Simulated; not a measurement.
# Calculated records

```
Al5W: unfolded bands
1.0
     4.86371    0.00000    0.00000
    -2.43185    4.21210    0.00000
     0.00000    0.00000    8.83217
W Al
2 10
Direct
  0.66667 0.33333 0.75000
  0.33333 0.66667 0.25000
  0.66251 0.66251 0.50000
  0.00000 0.66251 0.00000
  0.66251 0.00000 0.00000
  0.33749 0.00000 0.50000
  0.00000 0.33749 0.50000
  0.33749 0.33749 0.00000
  0.66667 0.33333 0.25000
  0.33333 0.66667 0.75000
  0.00000 0.00000 0.25000
  0.00000 0.00000 0.75000
# method: DFT, LDA, plane-wave PAW, default files, scalar-relativistic
# program: unnamed code
# settings: cutoff 420 eV, 12×12×4 k-mesh, Fermi-Dirac occupations, smearing width 0.05 eV, photon energies (21.2, 150, 600, 1486.7, 9251.7) eV, gaussian fwhm 0.35 eV, lorentzian fwhm at zero 0.05 eV, lorentzian slope 0.05 eV per eV, sample temperature 20 K, light linear, analyser angle 30 deg from the beam (unpolarised) or the polarisation (linear), emission gaussian fwhm 0.5 eV, DOS k mesh 12×12×6, DOS method tetrahedron, spectral half width 0.1 eV, supercell matrix ([1, -1, 0], [1, 2, 0], [0, 0, 1]), paw
# cost: 1 run, 32 s in all on 4 threads of Arm Neoverse V2, shared host (the runs of this entry)
# notes: Spin–orbit coupling is left out, which matters for the heavy atoms here.
# least gap of the main run, on its meshes and path: under 0.05 eV or none
# weight of the stored levels near the edges (6 eV each way at most) held by levels of under half a state: 43 %, in 15.4 levels a point
# strongest listed peak within 13 eV of the zero, at 1486.7 eV: 1.4 eV binding, mostly W 5d
# strongest listed peak within 13 eV of the zero, at 21.2 eV: 1.4 eV binding, mostly W 5d
# W 5d centre of the filled part: -2.48 eV (5.6 states an atom)
```

[Logs are printed without paths, hosts, clocks, repeated set-up lines and the standing remarks that a program may print on its own settings, such as how far it seeks lower states.]

[Hosts, paths, dates, database ids (printed as entryN), source tags and the programs' standing remarks are cut or masked in the printed files.]

[Maps of the electrostatic potential energy from the program leave out the sawtooth potential of an applied field or a dipole correction, so their vacuum need not be flat; work functions include it.]
